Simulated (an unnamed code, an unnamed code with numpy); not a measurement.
# Band extrema and thermoelectric coefficients of WS2 (Tungstenite)

Aim: where do the bands of WS2 (Tungstenite) have their extrema, how heavy are electrons and holes, and what Seebeck coefficient follows?

Program: the unnamed code. Level of theory: DFT PBEsol+D4, scalar-relativistic, plane waves, PAW; PAW set soft_1. Results are calculated unless marked as measured.

**1. Starting point**

The structure is trigonal, space group R3m (No. 160). Conventional cell: a = 3.158 Å, b = 3.158 Å, c = 18.490 Å, α = 90.00°, β = 90.00°, γ = 120.00°. Nearest to W lie 6 S at 2.39 to 2.42 Å. Nearest to S lie 3 W at 2.39 Å. S has 3 W at 2.42 Å nearest. Farther neighbours and most contacts between anions are not listed.

Coordinates:

```cif
data_structure
_symmetry_space_group_name_H-M 'R3m:H'
_symmetry_Int_Tables_number 160
_cell_length_a 3.1580
_cell_length_b 3.1580
_cell_length_c 18.4900
_cell_angle_alpha 90.000
_cell_angle_beta 90.000
_cell_angle_gamma 120.000
_cell_volume 159.70
loop_
_atom_site_label
_atom_site_type_symbol
_atom_site_symmetry_multiplicity
_atom_site_Wyckoff_symbol
_atom_site_fract_x
_atom_site_fract_y
_atom_site_fract_z
_atom_site_occupancy
W1 W 3 a 0.00000 0.00000 0.00000 1
S1 S 3 a 0.66667 0.33333 0.08363 1
S2 S 3 a 0.33333 0.66667 0.24767 1
```

**2. A first look on a coarse mesh**

A coarse mesh with broad smearing shows cheaply whether there is a gap and how far the cell is from rest. The later settings follow from it.

input.yaml

```yaml
crystal:
  lattice:
    - [1.579, 0.911636, 6.163333]
    - [-1.579, 0.911636, 6.163333]
    - [0.0, -1.823272, 6.163333]
  atoms:
    - { symbol: W, position: [1.0, 0.0, 0.0] }
    - { symbol: S, position: [0.7503, 0.7503, 0.7503] }
    - { symbol: S, position: [0.581, 0.581, 0.581] }
kpoints:
  mp_grid: { grid: [6, 6, 6] }
hamiltonian:
  xc: pbesol
  dispersion: d4
  pseudopotentials: { kind: paw, paw: { folder: soft_1 }, xc_functional: pbe }
scf:
  occupations: { method: gaussian, width: 0.1 }
output:
  forces: true
  stress: true
  eigenvalues: true
```

Command:

```sh
$ dft run input.yaml --threads 4 --pin off --max-ram 10240MiB --backend cpu --events-out ev --progress --plain --runs-dir out
```

Then come: relaxing the structure; tighter thresholds; band mesh and path; locating the extrema; curvature at the band edges; boltzmann transport at constant relaxation time.

**Question.** What will these runs give for the conduction-band minimum?

WS2 (Tungstenite) has an indirect gap of 0.79 eV at this level, from T to k = (0, 0.18, -0.18), with conductivity masses of 0.49 mₑ (from the curvature) for electrons and 0.60 mₑ for holes. At 1e20 cm⁻³ and 300 K the power factor over τ is larger for electrons, by a factor of 5.4; equal relaxation times are assumed, which favours heavy bands. At low doping and high temperature, carriers excited across this gap cut the Seebeck coefficient and raise the Lorenz number.

```
gap                                                      : 0.791 eV, indirect
valence-band maximum                                     : T
conduction-band minimum                                  : k = (0, 0.18, -0.18)
electron masses (mₑ)                                     : 0.392, 0.555, 0.58
electron valleys                                         : 6
hole masses (mₑ)                                         : 0.522, 0.522, 0.832
Seebeck coefficient at 300 K, n-type 1e19 cm⁻³ (x, y, z) : -362, -362, -363 µV/K
Seebeck coefficient at 300 K, p-type 1e19 cm⁻³ (x, y, z) : 238, 238, 239 µV/K
```

Between 1e17 and 1e18 cm⁻³ the Seebeck coefficient of holes falls by 198 µV/K, the (k/e) ln 10 = 198 µV/K a decade of a non-degenerate gas. The Lorenz number goes from 1.86 there (1.86 for one parabolic band at constant τ) to 2.42 at 1e21 cm⁻³, near the degenerate limit of 2.44, in 1e-8 V²/K². Semilocal functionals usually give gaps that are too small, and light masses that are too light along with them. Spin–orbit coupling is left out, which can shift and split bands of the heavier elements. The PAW files were made for PBE, whichever functional acts on the valence electrons.

Measured cost of this study's runs, whether or not they are used above (unnamed code, PBEsol+D4, WS2, 3 atoms, cutoff 420 eV), all on 4 threads of Arm Neoverse V1, shared host:

| run | k-mesh | dense mesh | runs | wall time |
| --- | --- | --- | --- | --- |
| SCF | 6×6×6 | – | 1 | 1 s |
| cell relaxation | 12×12×12 | – | 2 | 14 to 37 s each |
| SCF, dense-mesh levels and bands, from a saved state | 12×12×12 | 18×18×18 | 1 | 16 s |
| SCF and states at listed k-points, from a saved state | 12×12×12 | – | 3 | 5.2 to 7.8 s each |
| DFPT phonons | 12×12×12 | – | 1 | 3.6 min |

Each time is that of one step. Some steps read the files of earlier runs, which need not all be listed here.

[Launcher and loader lines and one remark on files are left out of these logs.]

[Logs are printed without paths, hosts, clocks, repeated set-up lines and the standing remarks that a program may print on its own settings, such as how far it seeks lower states.]

[Hosts, paths, dates, database ids (printed as entryN), source tags and the programs' standing remarks are cut or masked in the printed files.]
